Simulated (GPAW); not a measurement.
# Al2O3 (Corundum): what the settings do to the optical spectrum

Settings are changed, step by step, from a base run on Al2O3 (Corundum).

Main program and level: GPAW 26.7.0; DFT, PBE, plane-wave PAW (GPAW data sets), scalar-relativistic, RPA, optical limit.

### Step 1. The starting structure

Symmetry: R-3c, No. 167, trigonal system. Conventional cell: a = 4.760 Å, b = 4.760 Å, c = 12.996 Å, α = 90.00°, β = 90.00°, γ = 120.00°. Nearest to Al lie 6 O at 1.85 to 1.97 Å. O has 4 Al at 1.85 to 1.97 Å nearest. Farther neighbours and most contacts between anions are not listed.

### Step 2. Ground state

First the ground state: is it a metal or has it a gap?

This step: DFT, PBE, plane-wave PAW (GPAW data sets), scalar-relativistic, ground state (GPAW 26.7.0).

gs.py

```python
from ase import Atoms
from ase.dft.bandgap import bandgap
from gpaw import GPAW, PW, FermiDirac

atoms = Atoms(['Al', 'Al', 'Al', 'Al', 'O', 'O', 'O', 'O', 'O', 'O'],
              cell=[[2.380250000000, 1.374237978200, 4.331866666700],
                    [-2.380250000000, 1.374237978200, 4.331866666700],
                    [0.000000000000, -2.748475956500, 4.331866666700]],
              scaled_positions=[[0.852160000000, 0.852160000000, 0.852160000000],
                                [0.647840000000, 0.647840000000, 0.647840000000],
                                [0.147840000000, 0.147840000000, 0.147840000000],
                                [0.352160000000, 0.352160000000, 0.352160000000],
                                [0.056680000000, 0.750000000000, 0.443320000000],
                                [0.750000000000, 0.443320000000, 0.056680000000],
                                [0.443320000000, 0.056680000000, 0.750000000000],
                                [0.943320000000, 0.250000000000, 0.556680000000],
                                [0.250000000000, 0.556680000000, 0.943320000000],
                                [0.556680000000, 0.943320000000, 0.250000000000]],
              pbc=[True, True, True])
atoms.calc = GPAW(mode=PW(550), xc='PBE', kpts={'size': (6, 6, 6), 'gamma': True},
                  occupations=FermiDirac(0.05), maxiter=150, txt='gs.txt')
print('energy (eV)', atoms.get_potential_energy())
print('Fermi level (eV)', atoms.calc.get_fermi_level())
print('valence electrons', atoms.calc.get_number_of_electrons())
print('gap (eV)', bandgap(atoms.calc, output=None)[0])
print('direct gap (eV)', bandgap(atoms.calc, direct=True, output=None)[0])
atoms.calc.write('gs.gpw')
```

Run with:

```sh
> OMP_NUM_THREADS=1 python gs.py
```

Numbers of over 12 decimals in the logs are rounded to 6 here.

The log of the run:

```text
__  _  _
 | _ |_)|_||  |
 |__||  | ||/\| - 26.7.0

Versions:
  Python: 3.12.14
  ASE:    3.29.0
  Numpy:  2.5.5
  Scipy:  1.18.1
  Libxc:  7.0.0

Input parameters:
  mode=PW(ecut=550.0),
  kpts=MonkhorstPack(size=(6, 6, 6), gamma=True),
  maxiter=150,
  occupations=Occupations(name='fermi-dirac', width=0.05, fixmagmom=False),
  xc=XC(name='PBE')

Diagonalizing LCAO Hamiltonian
Converting LCAO to pw mode

            Al
[...]
|         16 |         4.832 |     2.000 |
|         17 |         4.961 |     2.000 |
[...]
|         31 |        18.699 |     0.000 |
|         32 |        19.835 |     0.000 |

Gap: 6.210 eV
Transition (v -> c):
  (s=0, k=0, n=23, [0.00, 0.00, 0.00]) -> (s=0, k=0, n=24, [0.00, 0.00, 0.00])
No difference between direct/indirect transitions

--- standard output ---
energy (eV) -74.486172
Fermi level (eV) 7.651600
valence electrons 48.0
gap (eV) 6.210253
direct gap (eV) 6.210253
[key lines of the parts left out:]
Converged in 8 steps
Free energy:     -74.486172
dipole moment: (-0.000000, -0.000000, -0.000004)  # |e|*Ang
```

Elapsed: 61 s, on 1 thread of Arm Neoverse V2, shared host; peak memory 0.24 GiB.

Read-outs, printed or worked out from the files:

```
energy                 : -74.4862 eV
Fermi energy           : 7.652 eV
gap on the k-mesh      : 6.210 eV
direct gap on the mesh : 6.210 eV
electrons              : 48
```

There is a gap, 6.21 eV on this mesh (points off the mesh can give less), so no carriers' term is needed.

### Step 3. Bands for the response

The response needs many more empty bands than the density does.

This step: DFT, PBE, plane-wave PAW (GPAW data sets), scalar-relativistic, bands at fixed density (GPAW 26.7.0).

nscf.py

```python
from ase.dft.bandgap import bandgap
from gpaw import GPAW, FermiDirac

calc = GPAW('gs.gpw').fixed_density(kpts={'size': (7, 7, 7), 'gamma': True}, nbands=63, convergence={'bands': 57},
                                    occupations=FermiDirac(0.001), txt='nscf.txt')
print('gap (eV)', bandgap(calc, output=None)[0])
print('direct gap (eV)', bandgap(calc, direct=True, output=None)[0])
print('top band over the Fermi level (eV)', min(calc.get_eigenvalues(kpt=k)[56] for k in range(len(calc.get_ibz_k_points()))) - calc.get_fermi_level())
calc.write('full.gpw', mode='all')
```

Run with:

```sh
> OMP_NUM_THREADS=1 python nscf.py
```

The log of the run:

```text
Diagonalizing LCAO Hamiltonian
Converting LCAO to pw mode
convergence criteria:
- Maximum integral of absolute [eigenst]ate change: 4e-08 eV^2 / valence electron
maximum number of iterations: 150

SCF iterations
|iter     |      energy | eigst |  dens |
|iter:   1||             | +2.94 |       |
|iter:   2||             | +1.76 |       |
|iter:   3||             | +0.64 |       |
[...]
|iter:  11||             | -6.41 |       |
|iter:  12||             | -7.07 |       |
|iter:  13||             | -7.50c|       |
SCF steps: 13
  __  _  _
 | _ |_)|_||  |
 |__||  | ||/\| - 26.7.0

Versions:
  Python: 3.12.14
  ASE:    3.29.0
  Numpy:  2.5.5
  Scipy:  1.18.1
  Libxc:  7.0.0

Input parameters:
  mode=PW(ecut=550.0),
  convergence={'bands': 57},
  gpts=array([28, 28, 28]),
  kpts=MonkhorstPack(size=(7, 7, 7), gamma=True),
  maxiter=150,
  nbands=63,
  occupations=Occupations(name='fermi-dirac', width=0.001, fixmagmom=False),
  parallel={},
  xc=XC(name='PBE')

--- standard output ---
gap (eV) 6.210253
direct gap (eV) 6.210253
top band over the Fermi level (eV) 22.763651
```

It took 3.8 min on 1 thread; peak memory 0.39 GiB.

### Step 4. Dielectric function, RPA

Transitions between filled and empty bands, summed over the zone, give the optical response, so mesh, band count and broadening shape it.

The induced potential is part of this response.

This step: DFT, PBE, plane-wave PAW (GPAW data sets), scalar-relativistic, RPA, optical limit (GPAW 26.7.0).

df.py

```python
from gpaw.response.df import DielectricFunction

df = DielectricFunction('full.gpw', frequencies={'type': 'nonlinear', 'domega0': 0.03, 'omega2': 8},
                        ecut=50,
                        eta=0.12,
                        nbands=57,
                        txt='df.txt')
for direction in ['x', 'z']:
    df.get_dielectric_function(xc='RPA', direction=direction, filename=f'df_{direction}.csv')
```

Run with:

```sh
> OMP_NUM_THREADS=1 python df.py
```

The log of the run:

```text
Using integrator: PointIntegrator
NonLinearFrequencyDescriptor(from 0.000 to 46.201 eV, 455 points)
Nonperiodic BCs:  [False False False]
Using integrator: PointIntegrator
NonLinearFrequencyDescriptor(from 0.000 to 46.201 eV, 455 points)
Nonperiodic BCs:  [False False False]

Calculating chi0 body with:
    Ground state adapter containing:
    Number of spins: 1
    Number of kpoints: 343
    Number of irreducible kpoints: 60
    Number of completely occupied states: 24
    Number of partially occupied states: 24

    Linear response parametrization:
    q_c: [0.0, 0.0, 0.0]
[...]
Calculating chi0 optical extensions with:
    Ground state adapter containing:
    Number of spins: 1
    Number of kpoints: 343
    Number of irreducible kpoints: 60
    Number of completely occupied states: 24
    Number of partially occupied states: 24

    Linear response parametrization:
    Number of frequency points: 455
    Planewave cutoff: 50.0
    Number of bands: 57
    Number of planewaves: 65
    Broadening (eta): 0.12
Integrating chi0 head and wings.

Symmetries of q_c:
    Direct symmetries (Uq -> q): 6
    Indirect symmetries (TUq -> q): 0
In total 6 allowed symmetries.

60 groups of equivalent kpoints. 82.507289% reduction.

Integral kind: spectral function wings
```

Elapsed: 43 s, on 1 thread; peak memory 0.3 GiB.

This step gave:

```
electronic dielectric constant ε∞, mean over x, y and z (by symmetry where fewer were run) : 3.055
```

The Im ε has structure finer than the step of the table below, so its rows give means over 0.25 eV, whole bins alone (the curve runs from 0 to 14.0 eV). Peaks (eV: height): E ∥ x 8.641: 1.70, 11.252: 5.10; E ∥ z 7.847: 1.60, 11.103: 4.62.

Sum at mesh points, not converged in k; values under the direct gap are tails of Lorentzian lines. The Im ε by photon energy; means over each step:

| photon energy (eV) | E ∥ x | E ∥ z |
| --- | --- | --- |
| 0.25 | 8.3e-4 | 8.1e-4 |
| 0.50 | 0.00166 | 0.00162 |
| 0.75 | 0.00251 | 0.00245 |
| 1.00 | 0.00337 | 0.00329 |
| 1.25 | 0.00426 | 0.00416 |
| 1.50 | 0.00518 | 0.00505 |
| 1.75 | 0.00614 | 0.00599 |
| 2.00 | 0.00715 | 0.00698 |
| 2.25 | 0.00822 | 0.00802 |
| 2.50 | 0.00935 | 0.00913 |
| 2.75 | 0.0106 | 0.0103 |
| 3.00 | 0.0119 | 0.0116 |
| 3.25 | 0.0134 | 0.0131 |
| 3.50 | 0.0150 | 0.0147 |
| 3.75 | 0.0168 | 0.0165 |
| 4.00 | 0.0189 | 0.0185 |
| 4.25 | 0.0213 | 0.0208 |
| 4.50 | 0.0241 | 0.0237 |
| 4.75 | 0.0275 | 0.0270 |
| 5.00 | 0.0318 | 0.0313 |
| 5.25 | 0.0375 | 0.0371 |
| 5.50 | 0.0456 | 0.0456 |
| 5.75 | 0.0596 | 0.0610 |
| 6.00 | 0.0970 | 0.109 |
| 6.25 | 0.204 | 0.202 |
| 6.50 | 0.310 | 0.285 |
| 6.75 | 0.655 | 0.712 |
| 7.00 | 0.509 | 0.699 |
| 7.25 | 0.651 | 0.535 |
| 7.50 | 0.984 | 0.749 |
| 7.75 | 1.02 | 1.16 |
| 8.00 | 0.756 | 1.00 |
| 8.25 | 0.949 | 0.708 |
| 8.50 | 1.43 | 1.15 |
| 8.75 | 1.41 | 1.50 |
| 9.00 | 1.10 | 1.29 |
| 9.25 | 1.66 | 1.44 |
| 9.50 | 2.12 | 1.66 |
| 9.75 | 2.42 | 2.38 |
| 10.00 | 2.85 | 2.79 |
| 10.25 | 3.19 | 3.69 |
| 10.50 | 3.59 | 3.77 |
| 10.75 | 4.39 | 4.28 |
| 11.00 | 4.85 | 4.51 |
| 11.25 | 5.06 | 4.43 |
| 11.50 | 4.87 | 4.30 |
| 11.75 | 4.45 | 4.01 |
| 12.00 | 4.25 | 3.38 |
| 12.25 | 4.44 | 3.11 |
| 12.50 | 4.24 | 3.08 |
| 12.75 | 3.71 | 3.26 |
| 13.00 | 3.55 | 3.36 |
| 13.25 | 3.14 | 3.21 |
| 13.50 | 2.97 | 3.28 |
| 13.75 | 2.89 | 3.13 |

### Step 5. Scissors of 0.25 eV

A scissors shift moves all empty bands up rigidly, as a cheap stand-in for the quasiparticle correction.

df.py, as its differences from that of step 4:

```diff
@@ -6,2 +6,3 @@
                         nbands=57,
+                        eshift=0.25,
                         txt='df.txt')
```

Run with:

```sh
> OMP_NUM_THREADS=1 python df.py
```

The log of the run:

```text
Using integrator: PointIntegrator
NonLinearFrequencyDescriptor(from 0.000 to 46.201 eV, 455 points)
Nonperiodic BCs:  [False False False]
Using integrator: PointIntegrator
NonLinearFrequencyDescriptor(from 0.000 to 46.201 eV, 455 points)
Nonperiodic BCs:  [False False False]

Calculating chi0 body with:
    Ground state adapter containing:
    Number of spins: 1
    Number of kpoints: 343
    Number of irreducible kpoints: 60
    Number of completely occupied states: 24
    Number of partially occupied states: 24

    Linear response parametrization:
    q_c: [0.0, 0.0, 0.0]
[...]
Calculating chi0 optical extensions with:
    Ground state adapter containing:
    Number of spins: 1
    Number of kpoints: 343
    Number of irreducible kpoints: 60
    Number of completely occupied states: 24
    Number of partially occupied states: 24

    Linear response parametrization:
    Number of frequency points: 455
    Planewave cutoff: 50.0
    Number of bands: 57
    Number of planewaves: 65
    Broadening (eta): 0.12
Integrating chi0 head and wings.

Symmetries of q_c:
    Direct symmetries (Uq -> q): 6
    Indirect symmetries (TUq -> q): 0
In total 6 allowed symmetries.

60 groups of equivalent kpoints. 82.507289% reduction.

Integral kind: spectral function wings
```

The job ended after 42 s (1 thread; peak memory 0.3 GiB).

Read-outs, printed or worked out from the files:

- electronic dielectric constant ε∞, mean over x, y and z (by symmetry where fewer were run): 3.016

The runs together, line E ∥ x. Im ε, E ∥ x against photon energy; read off at these points:

| photon energy (eV) | base run | scissors of 0.25 eV |
| --- | --- | --- |
| 0.00 | 0 | 0 |
| 0.50 | 0.00166 | 0.00155 |
| 1.00 | 0.00337 | 0.00314 |
| 1.50 | 0.00518 | 0.00482 |
| 2.00 | 0.00714 | 0.00664 |
| 2.50 | 0.00935 | 0.00866 |
| 3.00 | 0.0119 | 0.0110 |
| 3.50 | 0.0150 | 0.0137 |
| 4.00 | 0.0189 | 0.0171 |
| 4.50 | 0.0241 | 0.0216 |
| 5.00 | 0.0317 | 0.0277 |
| 5.50 | 0.0454 | 0.0376 |
| 6.00 | 0.0926 | 0.0592 |
| 6.50 | 0.278 | 0.223 |
| 7.00 | 0.487 | 0.693 |
| 7.50 | 0.981 | 0.622 |
| 8.00 | 0.721 | 1.05 |
| 8.50 | 1.43 | 0.948 |
| 8.64 | 1.70 | 1.18 |
| 9.00 | 1.05 | 1.41 |
| 9.50 | 2.13 | 1.70 |
| 10.00 | 2.86 | 2.41 |
| 10.50 | 3.55 | 3.17 |
| 11.00 | 4.81 | 4.43 |
| 11.25 | 5.09 | 4.79 |
| 11.50 | 4.89 | 5.10 |
| 12.00 | 4.22 | 4.46 |
| 12.50 | 4.32 | 4.46 |
| 13.00 | 3.60 | 3.65 |
| 13.50 | 2.97 | 3.11 |

ε∞ goes from 3.06 to 3.02, at about the same cost with the bands' step included (this step alone took 42 s, against 43 s).

The most distinct maxima of the Im ε, E ∥ x (base run) lie at 8.64 and 11.25 eV, the highest at 11.3 eV. 

### Step 6. Scissors of 0.5 eV

The gap is opened by hand; the transitions move up and the static response falls.

df.py, as its differences from that of step 5:

```diff
@@ -6,3 +6,3 @@
                         nbands=57,
-                        eshift=0.25,
+                        eshift=0.5,
                         txt='df.txt')
```

Run with:

```sh
> OMP_NUM_THREADS=1 python df.py
```

The log of the run:

```text
Using integrator: PointIntegrator
NonLinearFrequencyDescriptor(from 0.000 to 46.201 eV, 455 points)
Nonperiodic BCs:  [False False False]
Using integrator: PointIntegrator
NonLinearFrequencyDescriptor(from 0.000 to 46.201 eV, 455 points)
Nonperiodic BCs:  [False False False]

Calculating chi0 body with:
    Ground state adapter containing:
    Number of spins: 1
    Number of kpoints: 343
    Number of irreducible kpoints: 60
    Number of completely occupied states: 24
    Number of partially occupied states: 24

    Linear response parametrization:
    q_c: [0.0, 0.0, 0.0]
[...]
Calculating chi0 optical extensions with:
    Ground state adapter containing:
    Number of spins: 1
    Number of kpoints: 343
    Number of irreducible kpoints: 60
    Number of completely occupied states: 24
    Number of partially occupied states: 24

    Linear response parametrization:
    Number of frequency points: 455
    Planewave cutoff: 50.0
    Number of bands: 57
    Number of planewaves: 65
    Broadening (eta): 0.12
Integrating chi0 head and wings.

Symmetries of q_c:
    Direct symmetries (Uq -> q): 6
    Indirect symmetries (TUq -> q): 0
In total 6 allowed symmetries.

60 groups of equivalent kpoints. 82.507289% reduction.

Integral kind: spectral function wings
```

Elapsed: 42 s, on 1 thread; peak memory 0.31 GiB.

This step gave:

| Item | Value |
| --- | --- |
| electronic dielectric constant ε∞, mean over x, y and z (by symmetry where fewer were run) | 2.979 |

The runs together, line E ∥ x. The Im ε, E ∥ x by photon energy; read off at these points:

| photon energy (eV) | base run | scissors of 0.5 eV |
| --- | --- | --- |
| 0.000 | 0 | 0 |
| 0.250 | 8.3e-4 | 7.2e-4 |
| 0.500 | 0.00166 | 0.00145 |
| 0.750 | 0.00251 | 0.00219 |
| 1.000 | 0.00337 | 0.00294 |
| 1.250 | 0.00426 | 0.00371 |
| 1.500 | 0.00518 | 0.00450 |
| 1.750 | 0.00614 | 0.00532 |
| 2.000 | 0.00714 | 0.00618 |
| 2.250 | 0.00821 | 0.00709 |
| 2.500 | 0.00935 | 0.00805 |
| 2.750 | 0.0106 | 0.00907 |
| 3.000 | 0.0119 | 0.0102 |
| 3.250 | 0.0134 | 0.0114 |
| 3.500 | 0.0150 | 0.0126 |
| 3.750 | 0.0168 | 0.0141 |
| 4.000 | 0.0189 | 0.0157 |
| 4.250 | 0.0212 | 0.0174 |
| 4.500 | 0.0241 | 0.0195 |
| 4.750 | 0.0275 | 0.0218 |
| 5.000 | 0.0317 | 0.0246 |
| 5.250 | 0.0373 | 0.0280 |
| 5.500 | 0.0454 | 0.0322 |
| 5.750 | 0.0589 | 0.0378 |
| 6.000 | 0.0926 | 0.0459 |
| 6.250 | 0.220 | 0.0594 |
| 6.500 | 0.278 | 0.0926 |
| 6.750 | 0.703 | 0.223 |
| 7.000 | 0.487 | 0.280 |
| 7.250 | 0.626 | 0.701 |
| 7.500 | 0.981 | 0.487 |
| 7.750 | 1.06 | 0.627 |
| 8.000 | 0.721 | 0.984 |
| 8.250 | 0.947 | 1.05 |
| 8.500 | 1.43 | 0.722 |
| 8.641 | 1.70 | 0.742 |
| 8.750 | 1.41 | 0.947 |
| 9.000 | 1.05 | 1.43 |
| 9.250 | 1.70 | 1.42 |
| 9.500 | 2.13 | 1.05 |
| 9.750 | 2.40 | 1.70 |
| 10.000 | 2.86 | 2.12 |
| 10.250 | 3.18 | 2.41 |
| 10.500 | 3.55 | 2.86 |
| 10.750 | 4.42 | 3.18 |
| 11.000 | 4.81 | 3.55 |
| 11.250 | 5.09 | 4.44 |
| 11.500 | 4.89 | 4.81 |
| 11.710 | 4.53 | 5.10 |
| 11.750 | 4.46 | 5.08 |
| 12.000 | 4.22 | 4.88 |
| 12.250 | 4.45 | 4.46 |
| 12.500 | 4.32 | 4.21 |
| 12.750 | 3.65 | 4.46 |
| 13.000 | 3.60 | 4.32 |
| 13.250 | 3.11 | 3.65 |
| 13.500 | 2.97 | 3.60 |
| 13.750 | 2.89 | 3.10 |

ε∞ goes from 3.06 to 2.98, at about the same cost with the bands' step included (this step alone took 42 s, against 43 s).

### Step 7. Scissors of 0.75 eV

df.py, as its differences from that of step 6:

```diff
@@ -6,3 +6,3 @@
                         nbands=57,
-                        eshift=0.5,
+                        eshift=0.75,
                         txt='df.txt')
```

Run with:

```sh
> OMP_NUM_THREADS=1 python df.py
```

The log of the run:

```text
Using integrator: PointIntegrator
NonLinearFrequencyDescriptor(from 0.000 to 46.201 eV, 455 points)
Nonperiodic BCs:  [False False False]
Using integrator: PointIntegrator
NonLinearFrequencyDescriptor(from 0.000 to 46.201 eV, 455 points)
Nonperiodic BCs:  [False False False]

Calculating chi0 body with:
    Ground state adapter containing:
    Number of spins: 1
    Number of kpoints: 343
    Number of irreducible kpoints: 60
    Number of completely occupied states: 24
    Number of partially occupied states: 24

    Linear response parametrization:
    q_c: [0.0, 0.0, 0.0]
[...]
Calculating chi0 optical extensions with:
    Ground state adapter containing:
    Number of spins: 1
    Number of kpoints: 343
    Number of irreducible kpoints: 60
    Number of completely occupied states: 24
    Number of partially occupied states: 24

    Linear response parametrization:
    Number of frequency points: 455
    Planewave cutoff: 50.0
    Number of bands: 57
    Number of planewaves: 65
    Broadening (eta): 0.12
Integrating chi0 head and wings.

Symmetries of q_c:
    Direct symmetries (Uq -> q): 6
    Indirect symmetries (TUq -> q): 0
In total 6 allowed symmetries.

60 groups of equivalent kpoints. 82.507289% reduction.

Integral kind: spectral function wings
```

Elapsed: 43 s, on 1 thread; peak memory 0.3 GiB.

This step gave:

```
electronic dielectric constant ε∞, mean over x, y and z (by symmetry where fewer were run) : 2.944
```

The runs together, line E ∥ x. Table of Im ε, E ∥ x by photon energy; read off at these points:

| photon energy (eV) | base run | scissors of 0.75 eV |
| --- | --- | --- |
| 0.000 | 0 | 0 |
| 0.250 | 8.3e-4 | 6.8e-4 |
| 0.500 | 0.00166 | 0.00136 |
| 0.750 | 0.00251 | 0.00205 |
| 1.000 | 0.00337 | 0.00275 |
| 1.250 | 0.00426 | 0.00347 |
| 1.500 | 0.00518 | 0.00421 |
| 1.750 | 0.00614 | 0.00498 |
| 2.000 | 0.00714 | 0.00577 |
| 2.250 | 0.00821 | 0.00661 |
| 2.500 | 0.00935 | 0.00749 |
| 2.750 | 0.0106 | 0.00843 |
| 3.000 | 0.0119 | 0.00943 |
| 3.250 | 0.0134 | 0.0105 |
| 3.500 | 0.0150 | 0.0117 |
| 3.750 | 0.0168 | 0.0130 |
| 4.000 | 0.0189 | 0.0144 |
| 4.250 | 0.0212 | 0.0159 |
| 4.500 | 0.0241 | 0.0177 |
| 4.750 | 0.0275 | 0.0197 |
| 5.000 | 0.0317 | 0.0221 |
| 5.250 | 0.0373 | 0.0249 |
| 5.500 | 0.0454 | 0.0282 |
| 5.750 | 0.0589 | 0.0324 |
| 6.000 | 0.0926 | 0.0380 |
| 6.250 | 0.220 | 0.0461 |
| 6.500 | 0.278 | 0.0595 |
| 6.750 | 0.703 | 0.0931 |
| 7.000 | 0.487 | 0.220 |
| 7.250 | 0.626 | 0.282 |
| 7.500 | 0.981 | 0.697 |
| 7.750 | 1.06 | 0.488 |
| 8.000 | 0.721 | 0.628 |
| 8.250 | 0.947 | 0.985 |
| 8.500 | 1.43 | 1.06 |
| 8.641 | 1.70 | 0.868 |
| 8.750 | 1.41 | 0.723 |
| 9.000 | 1.05 | 0.947 |
| 9.250 | 1.70 | 1.43 |
| 9.500 | 2.13 | 1.42 |
| 9.750 | 2.40 | 1.04 |
| 10.000 | 2.86 | 1.70 |
| 10.250 | 3.18 | 2.13 |
| 10.500 | 3.55 | 2.40 |
| 10.750 | 4.42 | 2.86 |
| 11.000 | 4.81 | 3.17 |
| 11.250 | 5.09 | 3.55 |
| 11.500 | 4.89 | 4.42 |
| 11.750 | 4.46 | 4.82 |
| 12.000 | 4.22 | 5.08 |
| 12.250 | 4.45 | 4.88 |
| 12.500 | 4.32 | 4.46 |
| 12.750 | 3.65 | 4.20 |
| 13.000 | 3.60 | 4.46 |
| 13.250 | 3.11 | 4.32 |
| 13.500 | 2.97 | 3.66 |
| 13.750 | 2.89 | 3.60 |

ε∞ goes from 3.06 to 2.94, at about the same cost with the bands' step included (this step alone took 43 s, against 43 s).

(Continued in part 2 of 2.)

[Machine, clock and banner lines and Python warnings are left out of the logs.]

[Logs are printed without paths, hosts, clocks, repeated set-up lines and the standing remarks that a program may print on its own settings, such as how far it seeks lower states.]

[Hosts, paths, dates, database ids (printed as entryN), source tags and the programs' standing remarks are cut or masked in the printed files.]
